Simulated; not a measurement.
The vibrational modes at Γ computed for EuO (Fm-3m), space group Fm-3m.

Method: DFT PBE+U+D3(BJ), scalar-relativistic, plane waves, PAW; PAW set soft_1. Run with cutoff 420 eV, 16×16×16 k-mesh, Gaussian occupations, smearing width 0.15 eV, collinear spin, U eff Eu: 6.0 eV, PAW set soft 1, Hubbard terms Eu f U_eff 6 eV, starting moments 7.43 0 μB. The run is spin-polarised, with a total moment of 7.00 μB a cell (absolute 7.20). The program's warnings: filled band counts differ across k points, magnetic order settling ended and stability check not made. The ferromagnetic order comes from parallel starting moments and need not be the ground state. With no gap, or one that is small against the smearing, the frequencies hang on the k mesh and the smearing, most of all near Kohn anomalies. A semilocal functional can close a gap that the real compound would have, so the metallic treatment may be an artefact of the level. Spin-orbit coupling is left out, which can matter for the heavy elements here. In the phonons the program treats the change of the C6 weights of the dispersion term with coordination only in part.

Patterns of degenerate modes are one choice out of their space. The modes at Γ (shares of kinetic energy by element, %):

| mode | frequency (cm⁻¹) | symmetry | Eu % | O % |
| --- | --- | --- | --- | --- |
| 1 | 0.0 | acoustic | 90 | 10 |
| 2 | 0.0 | acoustic | 90 | 10 |
| 3 | 0.0 | acoustic | 90 | 10 |
| 4 | 170.6 | T1u | 10 | 90 |
| 5 | 170.6 | T1u | 10 | 90 |
| 6 | 170.6 | T1u | 10 | 90 |

Displacements in mode 5 (170.6 cm⁻¹), the largest set to 1:
```
Eu1  0.00  0.00 -0.11
O2   0.00  0.00  1.00
```

Describe the result.

The highest mode in this list at Γ, 170.6 cm⁻¹, is mostly motion of O (90 % of the kinetic energy). 2 atoms give 6 modes, of which three are translations at zero and 3 are optical. In the optical mode the centre of mass rests, so O takes the share M(Eu)/(M(O) + M(Eu)) = 90 % of the kinetic energy.

Run time: 77 s on 4 threads of Arm Neoverse V1, shared host (DFPT phonons, PBE+U+D3(BJ), spin-polarised, EuO, 2 atoms, k-mesh 16×16×16, cutoff 420 eV).

[Logs are printed without paths, hosts, clocks, repeated set-up lines and the standing remarks that a program may print on its own settings, such as how far it seeks lower states.]

[Hosts, paths, dates, database ids (printed as entryN), source tags and the programs' standing remarks are cut or masked in the printed files.]
